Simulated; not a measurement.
**A scaling study of G0W0 on CO2 (Cmce)**

How does the cost of G0W0 grow with the cell? The test case is CO2 (Cmce).

Program: an electronic-structure code. Level of theory: G0W0 on LDA, plane waves, PAW. Results are calculated unless marked as measured.

## Step 1: Starting point

The structure is orthorhombic, space group Cmce (No. 64). The conventional cell has a = 5.272 Å, b = 4.775 Å, c = 6.587 Å, α = 90.00°, β = 90.00°, γ = 90.00°. C has 2 O at 1.16 Å nearest. Nearest to O lie 1 C at 1.16 Å. Farther neighbours and most contacts between anions are not listed.

The cell is the Materials Project's (PBE, PBE+U or r2SCAN) relaxed one; the ions were relaxed with LDA. The default PAW set here is soft_2. Its files were made with PBE.

## Step 2: 6 atoms (1×1×1 cells), 4×4×2 mesh

G0W0 replaces the xc potential by the self-energy, built once from these orbitals. Only a window of levels is corrected, while the sums run over the empty bands that the input names.

input.yaml

```yaml
crystal:
  lattice:
    - [2.63591123, -2.38737812, 0.0]
    - [2.63591123, 2.38737812, 0.0]
    - [0.0, 0.0, 6.58717491]
  atoms:
    - { symbol: C, position: [0.0, 0.0, 0.0] }
    - { symbol: C, position: [0.5, 0.5, 0.5] }
    - { symbol: O, position: [0.8052637924, 0.1947362076, 0.8944082801] }
    - { symbol: O, position: [0.1947362076, 0.8052637924, 0.1055917199] }
    - { symbol: O, position: [0.6947362076, 0.3052637924, 0.3944082801] }
    - { symbol: O, position: [0.3052637924, 0.6947362076, 0.6055917199] }
kpoints:
  mp_grid: { grid: [4, 4, 2] }
hamiltonian:
  xc: lda
scf:
  occupations: { method: fixed }
gw:
  n_empty_bands: 87
  ecut_chi: 60.0
  qp_bands: [v1, c1]
  qp_kpoints: band_edges
  screening: { model: contour_deformation }
```

Launch:

```sh
$ dft run input.yaml --threads 16 --pin off --max-ram 36864MiB --backend cpu --events-out ev --progress --plain --runs-dir out
```

Numbers of over 12 decimals in the logs are rounded to 6 here.

Log:

```text
Engine: dft, aarch64-unknown-linux-gnu
Pseudopotentials: kind: paw
Pseudopotential: C, paw, valence charge 4, recommended cutoff 420 eV (normal), C.paw
Pseudopotential: O, paw, valence charge 6, recommended cutoff 420 eV (normal), O.paw
Functional definition: SPW92
  exchange = slater_x
  correlation = pw_c
Crystal: 6 atoms, lattice volume = 82.905 Å³
Basis set: ecut = 420 eV, 1601 PW (Γ)
Bands: 22, of which v1, the nominal top of the filled ones, is band 16 counted from 1 (15 counted from 0)
Symmetry: 8 space group operations
Space group: Cmce (ITA 64), of the structure as read, at distance tolerance 4.4e-5 Å
k-points: 14 of 32
Non-local potential: C, projectors of the file, l = 0: 2, l = 1: 2, l = 2: 1
Non-local potential: O, projectors of the file, l = 0: 2, l = 1: 2, l = 2: 1
PAW form: soft (Blöchl's): semilocal exchange-correlation on the pseudo side does not see the compensation charge
PAW frozen core: C, regenerated for the run's functional, and the local potential with it (the file was generated under x = pbe(κ = 0.804, μ = 0.219515), c = pbe(β = 0.066725))
PAW frozen core: O, regenerated for the run's functional, and the local potential with it (the file was generated under x = pbe(κ = 0.804, μ = 0.219515), c = pbe(β = 0.066725))
PAW one-centre angular grid: C, 110 points (default); XC on 64 Gauss nodes
PAW one-centre angular grid: O, 110 points (default); XC on 64 Gauss nodes
Initial density: superposition of atomic densities (neutral atoms: chi_scale 0, normalization atom), corrected by the library's trained network
Initial wavefunctions: pseudopotential atomic-orbital guess
Functional: x = slater, c = lda
SCF iter   1: F=—  HF=-2704.005269 eV  |F-HF|=—  |Δ(HF+E_count)|=         —  Δρ=1.14e-2  dr2=8.98e-2  ethr=1.77e-3  ⟨swp⟩=4.0  Hψ=1248  notcnv=0  defer=34
preconditioner: auto → none  [insulator: Δε(μ)=6.232 eV  Ē_g=15.842 eV  n_scr=16 (ndim 8)  ℏωp=23.1 eV  f_vac=0.143  ε∞_Penn≈3.1]
SCF iter   2: F=—  HF=-2703.985978 eV  |F-HF|=—  |Δ(HF+E_count)|=   1.93e-2  Δρ=6.42e-3  dr2=2.31e-2  ethr=2.81e-4  ⟨swp⟩=2.0  Hψ=647  notcnv=0  defer=53
SCF iter   3: F=—  HF=-2703.980019 eV  |F-HF|=—  |Δ(HF+E_count)|=   5.96e-3  Δρ=2.03e-3  dr2=1.89e-3  ethr=7.23e-5  ⟨swp⟩=2.0  Hψ=527  notcnv=0  defer=56
SCF iter   4: F=—  HF=-2703.979678 eV  |F-HF|=—  |Δ(HF+E_count)|=   3.40e-4  Δρ=5.66e-4  dr2=1.50e-4  ethr=5.91e-6  ⟨swp⟩=2.9  Hψ=429  notcnv=0  defer=54
SCF iter   5: F=—  HF=-2703.979660 eV  |F-HF|=—  |Δ(HF+E_count)|=   1.82e-5  Δρ=6.01e-5  dr2=7.74e-7  ethr=4.67e-7  ⟨swp⟩=2.6  Hψ=485  notcnv=0  defer=24
SCF iter   6: F=—  HF=-2703.979660 eV  |F-HF|=—  |Δ(HF+E_count)|=   3.30e-7  Δρ=2.12e-5  dr2=2.40e-7  ethr=3.13e-10  ⟨swp⟩=9.1  Hψ=1270  notcnv=0
SCF iter   7: F=-2703.979660 eV  HF=-2703.979660 eV  |F-HF|=1.06e-8  |Δ(HF+E_count)|=   7.86e-8  Δρ=5.16e-6  dr2=1.40e-8  ethr=3.13e-10  ⟨swp⟩=2.0  Hψ=588  notcnv=0
SCF 1 converged in 7 iterations: F = -2703.979660 eV  dr2 = 1.40e-8
[...]
NSCF: frozen V_eff on 14 k-points
G₀W₀ screening: q 1/14
[... further progress lines ...]
NSCF: frozen V_eff on 1 k-points
NSCF: frozen V_eff on 1 k-points
SCF converged after 7 iterations
Free energy (F): -2703.979660 eV
Harris-Foulkes:  -2703.979660 eV  (|F-HF|=1.06e-8)
Internal energy: -2703.979660 eV  (E = F + TS)
E sigma→0 (E₀):  -2703.979660 eV
Fermi energy:    -1.760133 eV
--- Per-component energies (eV) ---
  E_band       = -291.647891
  E_kinetic    = 866.671134
  E_local      = -2318.835450  (includes V_loc(G=0)·N_el)
  E_nonlocal   = 260.873174
  E_hartree    = 770.570354
  E_xc         = -374.493859
  E_vxc        = -477.218606  (∫ρ·V_xc dr)
  E_paw        = -773.742818  (= ΣΔE_a)
  E_vpaw       = -164.294708  (= ΣTr[D̂ρ^β])
  E_aug_tail   = 0.010068  (compensation charges beyond the density's cutoff)
  E_ewald      = -1135.545614
  E_core_change = 0.513351  (= ΣΔE_core)
  E_smearing   = -0.000000  (= −TS)
  E_closure    = -0.000000  (closes the sum)
  Σ components = -2703.979660   (vs F -2703.979660, Δ=0.00e0)
--- Band table (eV; the first three rows and the last of 14) ---
  k-point 0: bands = [... 12 lower, -2.7773, -2.7161, -2.4199, -2.3517, 4.6146, 5.2971, 5.9067, 5.9922, ... 2 higher]
  k-point 1: bands = [... 12 lower, -2.6008, -2.6008, -2.5184, -2.5184, 5.6295, 5.6295, 5.6981, 5.6981, ... 2 higher]
  k-point 2: bands = [... 12 lower, -2.6735, -2.3857, -2.3160, -2.1754, 5.5672, 5.5933, 6.0386, 6.2029, ... 2 higher]
  k-point 13: bands = [... 12 lower, -2.4655, -2.4655, -2.0599, -2.0599, 6.5822, 6.5822, 7.1438, 7.1438, ... 2 higher]
--- G₀W₀: contour deformation, 5 samples at zero and on the imaginary axis and 1 off it, 32 q-points, 87 empty bands' worth ---
  eigenvalues of the whole cell's RPA ε∞ on this k-mesh (on a slab, of 1 + 4πα/V) = 1.7283, 2.0149, 2.2112; static W/v taken at q = 0 is 0.507044
  bands read: the sum over 103 bands ends inside a degenerate multiplet in 8 slots, whose members it reads at an even weight; the widest, k=1: bands 103 to 104 (counted from 1) at 1/2 each
  gw.qp_kpoints: band_edges: 14 of 14 stored k-points solved, in 1 pass; an edge of the gap read off the rows below is read off those points alone
  `?` marks the rows in doubt; gw_qp.tsv's column doubts and the gw_qp event give each row's grounds
    ik  band        ε_KS         Σx   Σc(E_QP)       V_xc       Z   E_QP_lin       E_QP  E_QP is
     0    16     -2.3517   -25.6280     3.5620   -20.2827  0.8226    -4.1598    -4.1349  root
     0    17      4.6146    -6.4087    -3.2249   -11.6045  0.8822     6.6063     6.5856  root
     1    16     -2.5184   -25.2570     3.5518   -19.8936  0.8228    -4.3562    -4.3300  root
     1    17      5.6295   -10.4396    -2.9002   -16.7731  0.8520     9.1368     9.0628  root
     2    16     -2.1754   -25.8128     3.5363   -20.5419  0.8231    -3.9329    -3.9099  root
     2    17      5.5672    -6.8950    -3.2749   -12.4474  0.8760     7.8746     7.8447  root
     3    16     -2.2109   -25.7813     3.5436   -20.5003  0.8230    -3.9714    -3.9482  root
     3    17      5.8694   -10.4695    -2.9970   -16.9467  0.8508     9.4291     9.3496  root
     4    16     -2.0519   -25.9239     3.5272   -20.6910  0.8234    -3.7794    -3.7576  root
     4    17      5.7697   -10.2794    -2.9740   -16.6683  0.8525     9.2589     9.1845  root
     5    16     -2.0127   -25.9720     3.5164   -20.7593  0.8235    -3.7305    -3.7090  root
     5    17      5.8462   -10.5095    -2.9795   -16.9664  0.8508     9.4025     9.3237  root
     6    16     -2.2241   -25.7573     3.5496   -20.4575  0.8228    -3.9980    -3.9744  root
     6    17      5.9662    -7.1261    -3.3968   -13.2064  0.8705     8.6941     8.6496  root
[...]
11    16     -2.1640   -25.8206     3.5368   -20.5482  0.8232    -3.9225    -3.8996  root
    11    17      6.2505   -10.1511    -3.1901   -16.8828  0.8502     9.8796     9.7921  root
    12    16     -1.7601   -26.3096     3.4971   -21.1845  0.8237    -3.4072    -3.3881  root
    12    17      5.9949   -10.7700    -2.9743   -17.2241  0.8497     9.5548     9.4747  root
    13    16     -2.0599   -25.7652     3.5047   -20.5600  0.8237    -3.7819    -3.7602  root
    13    17      6.5822   -11.1443    -3.2080   -18.0232  0.8442    10.3547    10.2531  root ?
```

The job ended after 3 s (16 threads of Arm Neoverse V2, shared host; peak memory 0.66 GiB).

Reading the cycles: dr2 is the Hartree energy of the density residual (eV), the measure of convergence; HF is the Harris–Foulkes estimate of the energy, which meets the free energy F at convergence.

This step gave:

```yaml
bands_summed: 103
rpa_eps_infinity_on_this_mesh_eigenvalues: 1.728, 2.015, 2.211
plane_waves_in_the_screening_matrix: 89
q_points_in_the_mesh: 32
g0w0_gap_on_the_mesh: 9.974 eV
k_of_the_valence_top: -0.5, -0.5, 0
k_of_the_conduction_bottom: 0, 0, 0
starting_gap_on_the_mesh: 6.375 eV
z_at_the_valence_top: 0.8237
z_at_the_conduction_bottom: 0.8822
least_direct_g0w0_gap_on_the_computed_points: 10.72 eV
```

The gap on the mesh goes from 6.37 eV to 9.97 eV, a correction of +3.60 eV. Between the two edge states, bare exchange in place of the xc potential would open the gap by 10.32 eV, and correlation takes back 6.72 eV.

## Step 3: No symmetry, 4×4×2 mesh

input.yaml, as its differences from that of step 2:

```diff
@@ -12,2 +12,3 @@
     - { symbol: O, position: [0.3052637924, 0.6947362076, 0.6055917199] }
+  symmetry: { detect: false }
 kpoints:
```

Log:

```text
[...]
Crystal: 6 atoms, lattice volume = 82.905 Å³
Basis set: ecut = 420 eV, 1601 PW (Γ)
Bands: 22, of which v1, the nominal top of the filled ones, is band 16 counted from 1 (15 counted from 0)
Symmetry: 1 space group operations
k-points: 20 of 32 (time reversal used)
[...]
17    17      6.3056   -10.7894    -3.1467   -17.5483  0.8470    10.0110     9.9178  root
    18    16     -1.7602   -26.3096     3.4972   -21.1845  0.8237    -3.4073    -3.3882  root
    18    17      5.9949   -10.7700    -2.9743   -17.2241  0.8497     9.5548     9.4747  root
    19    16     -2.0599   -25.7652     3.5047   -20.5600  0.8237    -3.7819    -3.7603  root
    19    17      6.5822   -11.1443    -3.2080   -18.0232  0.8442    10.3546    10.2531  root ?
[key lines of the parts left out:]
SCF converged after 8 iterations
Free energy (F): -2703.979660 eV
Fermi energy:    -1.760170 eV
```

Wall time 6 s (16 threads); peak memory 1.1 GiB; 66 s of CPU time.

Numbers from this step:

```yaml
bands_summed: 103
rpa_eps_infinity_on_this_mesh_eigenvalues: 1.728, 2.015, 2.211
plane_waves_in_the_screening_matrix: 89
g0w0_gap_on_the_mesh: 9.974 eV
k_of_the_valence_top: -0.5, -0.5, 0
k_of_the_conduction_bottom: 0, 0, 0
starting_gap_on_the_mesh: 6.375 eV
least_direct_g0w0_gap_on_the_computed_points: 10.72 eV
```

Against the run with 4×4×2 mesh, 87 empty bands, screening to 60 eV, the gap moves by +0.0001 eV.

## Step 4: 1 thread, 4×4×2 mesh

input.yaml, as its differences from that of step 3:

```diff
@@ -12,3 +12,2 @@
     - { symbol: O, position: [0.3052637924, 0.6947362076, 0.6055917199] }
-  symmetry: { detect: false }
 kpoints:
```

Launch:

```sh
$ dft run input.yaml --threads 1 --pin off --max-ram 36864MiB --backend cpu --events-out ev --progress --plain --runs-dir out
```

Log:

```text
[...]
Crystal: 6 atoms, lattice volume = 82.905 Å³
Basis set: ecut = 420 eV, 1601 PW (Γ)
Bands: 22, of which v1, the nominal top of the filled ones, is band 16 counted from 1 (15 counted from 0)
Symmetry: 8 space group operations
[...]
k-points: 14 of 32
[...]
11    17      6.2505   -10.1511    -3.1901   -16.8828  0.8502     9.8796     9.7921  root
    12    16     -1.7601   -26.3096     3.4971   -21.1845  0.8237    -3.4072    -3.3881  root
    12    17      5.9949   -10.7700    -2.9743   -17.2241  0.8497     9.5548     9.4747  root
    13    16     -2.0599   -25.7652     3.5047   -20.5600  0.8237    -3.7819    -3.7602  root
    13    17      6.5822   -11.1443    -3.2080   -18.0232  0.8442    10.3547    10.2531  root ?
[key lines of the parts left out:]
SCF converged after 7 iterations
Free energy (F): -2703.979660 eV
Fermi energy:    -1.760133 eV
```

Wall time 21 s (1 thread); peak memory 0.31 GiB.

(Unchanged from step 3.)

Against the run with 4×4×2 mesh, 87 empty bands, screening to 60 eV, the gap moves by +0.000 eV.

## Step 5: 2 threads, 4×4×2 mesh

input.yaml is that of step 4.

Launch:

```sh
$ dft run input.yaml --threads 2 --pin off --max-ram 36864MiB --backend cpu --events-out ev --progress --plain --runs-dir out
```

Log:

```text
[...]
Crystal: 6 atoms, lattice volume = 82.905 Å³
Basis set: ecut = 420 eV, 1601 PW (Γ)
Bands: 22, of which v1, the nominal top of the filled ones, is band 16 counted from 1 (15 counted from 0)
Symmetry: 8 space group operations
[...]
k-points: 14 of 32
[...]
11    17      6.2505   -10.1511    -3.1901   -16.8828  0.8502     9.8796     9.7921  root
    12    16     -1.7601   -26.3096     3.4971   -21.1845  0.8237    -3.4072    -3.3881  root
    12    17      5.9949   -10.7700    -2.9743   -17.2241  0.8497     9.5548     9.4747  root
    13    16     -2.0599   -25.7652     3.5047   -20.5600  0.8237    -3.7819    -3.7602  root
    13    17      6.5822   -11.1443    -3.2080   -18.0232  0.8442    10.3547    10.2531  root ?
[key lines of the parts left out:]
SCF converged after 7 iterations
Free energy (F): -2703.979660 eV
Fermi energy:    -1.760133 eV
```

The job ended after 11 s (2 threads; peak memory 0.32 GiB).

(Unchanged from step 3.)

Against the run with 4×4×2 mesh, 87 empty bands, screening to 60 eV, the gap moves by +0.000 eV.

## Step 6: 4 threads, 4×4×2 mesh

input.yaml is that of step 5.

Launch:

```sh
$ dft run input.yaml --threads 4 --pin off --max-ram 36864MiB --backend cpu --events-out ev --progress --plain --runs-dir out
```

Log:

```text
[...]
Crystal: 6 atoms, lattice volume = 82.905 Å³
Basis set: ecut = 420 eV, 1601 PW (Γ)
Bands: 22, of which v1, the nominal top of the filled ones, is band 16 counted from 1 (15 counted from 0)
Symmetry: 8 space group operations
[...]
k-points: 14 of 32
[...]
11    17      6.2505   -10.1511    -3.1901   -16.8828  0.8502     9.8796     9.7921  root
    12    16     -1.7601   -26.3096     3.4971   -21.1845  0.8237    -3.4072    -3.3881  root
    12    17      5.9949   -10.7700    -2.9743   -17.2241  0.8497     9.5548     9.4747  root
    13    16     -2.0599   -25.7652     3.5047   -20.5600  0.8237    -3.7819    -3.7602  root
    13    17      6.5822   -11.1443    -3.2080   -18.0232  0.8442    10.3547    10.2531  root ?
[key lines of the parts left out:]
SCF converged after 7 iterations
Free energy (F): -2703.979660 eV
Fermi energy:    -1.760133 eV
```

Run time: 6.4 s. Hardware: 4 threads; peak memory 0.38 GiB.

(Unchanged from step 3.)

Against the run with 4×4×2 mesh, 87 empty bands, screening to 60 eV, the gap moves by +0.000 eV.

## Step 7: 8 threads, 4×4×2 mesh

input.yaml is that of step 6.

Launch:

```sh
$ dft run input.yaml --threads 8 --pin off --max-ram 36864MiB --backend cpu --events-out ev --progress --plain --runs-dir out
```

Log:

```text
[...]
Crystal: 6 atoms, lattice volume = 82.905 Å³
Basis set: ecut = 420 eV, 1601 PW (Γ)
Bands: 22, of which v1, the nominal top of the filled ones, is band 16 counted from 1 (15 counted from 0)
Symmetry: 8 space group operations
[...]
k-points: 14 of 32
[...]
11    17      6.2505   -10.1511    -3.1901   -16.8828  0.8502     9.8796     9.7921  root
    12    16     -1.7601   -26.3096     3.4971   -21.1845  0.8237    -3.4072    -3.3881  root
    12    17      5.9949   -10.7700    -2.9743   -17.2241  0.8497     9.5548     9.4747  root
    13    16     -2.0599   -25.7652     3.5047   -20.5600  0.8237    -3.7819    -3.7602  root
    13    17      6.5822   -11.1443    -3.2080   -18.0232  0.8442    10.3547    10.2531  root ?
[key lines of the parts left out:]
SCF converged after 7 iterations
Free energy (F): -2703.979660 eV
Fermi energy:    -1.760133 eV
```

It took 3.9 s on 8 threads; peak memory 0.49 GiB.

Numbers from this step:

- bands summed: 103
- RPA ε∞ on this mesh (eigenvalues): 1.728, 2.015, 2.211
- plane waves in the screening matrix: 89
- G0W0 gap on the mesh: 9.974 eV
- k of the valence top: -0.5, -0.5, 0
- k of the conduction bottom: 0, 0, 0
- starting gap on the mesh: 6.375 eV
- least direct G0W0 gap on the computed points: 10.72 eV

Against the run with 4×4×2 mesh, 87 empty bands, screening to 60 eV, the gap moves by +0.000 eV.

## Step 8: 12 atoms (2×1×1 cells), 2×4×2 mesh

input.yaml

```yaml
crystal:
  lattice:
    - [5.27182246, -4.77475624, 0.0]
    - [2.63591123, 2.38737812, 0.0]
    - [0.0, 0.0, 6.58717491]
  atoms:
    - { symbol: C, position: [0.0, 0.0, 0.0] }
    - { symbol: C, position: [0.25, 0.5, 0.5] }
    - { symbol: O, position: [0.4026318962, 0.1947362076, 0.8944082801] }
    - { symbol: O, position: [0.0973681038, 0.8052637924, 0.1055917199] }
    - { symbol: O, position: [0.3473681038, 0.3052637924, 0.3944082801] }
    - { symbol: O, position: [0.1526318962, 0.6947362076, 0.6055917199] }
    - { symbol: C, position: [0.5, 0.0, 0.0] }
    - { symbol: C, position: [0.75, 0.5, 0.5] }
    - { symbol: O, position: [0.9026318962, 0.1947362076, 0.8944082801] }
    - { symbol: O, position: [0.5973681038, 0.8052637924, 0.1055917199] }
    - { symbol: O, position: [0.8473681038, 0.3052637924, 0.3944082801] }
    - { symbol: O, position: [0.6526318962, 0.6947362076, 0.6055917199] }
kpoints:
  mp_grid: { grid: [2, 4, 2] }
hamiltonian:
  xc: lda
scf:
  occupations: { method: fixed }
gw:
  n_empty_bands: 174
  ecut_chi: 60.0
  qp_bands: [v1, c1]
  qp_kpoints: band_edges
  screening: { model: contour_deformation }
```

Launch:

```sh
$ dft run input.yaml --threads 16 --pin off --max-ram 36864MiB --backend cpu --events-out ev --progress --plain --runs-dir out
```

Log:

```text
[...]
Crystal: 12 atoms, lattice volume = 165.810 Å³
Basis set: ecut = 420 eV, 3223 PW (Γ)
Bands: 44, of which v1, the nominal top of the filled ones, is band 32 counted from 1 (31 counted from 0)
Symmetry: 8 space group operations
[...]
k-points: 12 of 16
[...]
3    33      5.8693   -10.4696    -2.9973   -16.9468  0.8508     9.4288     9.3493  root
[...]
10    32     -1.9862   -26.0111     3.5127   -20.8181  0.8235    -3.6874    -3.6664  root
    10    33      5.9491   -10.6395    -2.9966   -17.1221  0.8502     9.5151     9.4351  root
    11    32     -2.0780   -25.8688     3.5187   -20.6466  0.8234    -3.8033    -3.7815  root
    11    33      6.3055   -10.7894    -3.1468   -17.5483  0.8470    10.0109     9.9177  root
[key lines of the parts left out:]
SCF converged after 6 iterations
Free energy (F): -5407.959321 eV
Fermi energy:    -1.760258 eV
```

Run time: 8.6 s. Hardware: 16 threads; peak memory 1.7 GiB; 1.9 min of CPU time.

This step gave:

| Quantity | Value |
| --- | --- |
| bands summed | 206 |
| RPA ε∞ on this mesh (eigenvalues) | 1.728, 2.015, 2.211 |
| plane waves in the screening matrix | 181 |
| G0W0 gap on the mesh | 9.974 eV |
| k of the valence top | 0, -0.5, 0 |
| k of the conduction bottom | 0, 0, 0 |
| starting gap on the mesh | 6.375 eV |
| least direct G0W0 gap on the computed points | 10.34 eV |

The gap on the mesh goes from 6.37 eV to 9.97 eV, a correction of +3.60 eV. Between the two edge states, bare exchange in place of the xc potential would open the gap by 10.32 eV, and correlation takes back 6.72 eV.

[end of part 1 of 2]

[Paths, hosts, dates, memory and timing lines, banners, echoed tables and standing remarks are left out of the program output.]

[Logs are printed without paths, hosts, clocks, repeated set-up lines and the standing remarks that a program may print on its own settings, such as how far it seeks lower states.]

[Runs of the session that timed out or met a known fault of the program may be left out.]

[Cells called generated may have been cut or substituted from an entry of the Crystallography Open Database or the Materials Project.]

[Hosts, paths, dates, database ids (printed as entryN), source tags and the programs' standing remarks are cut or masked in the printed files.]
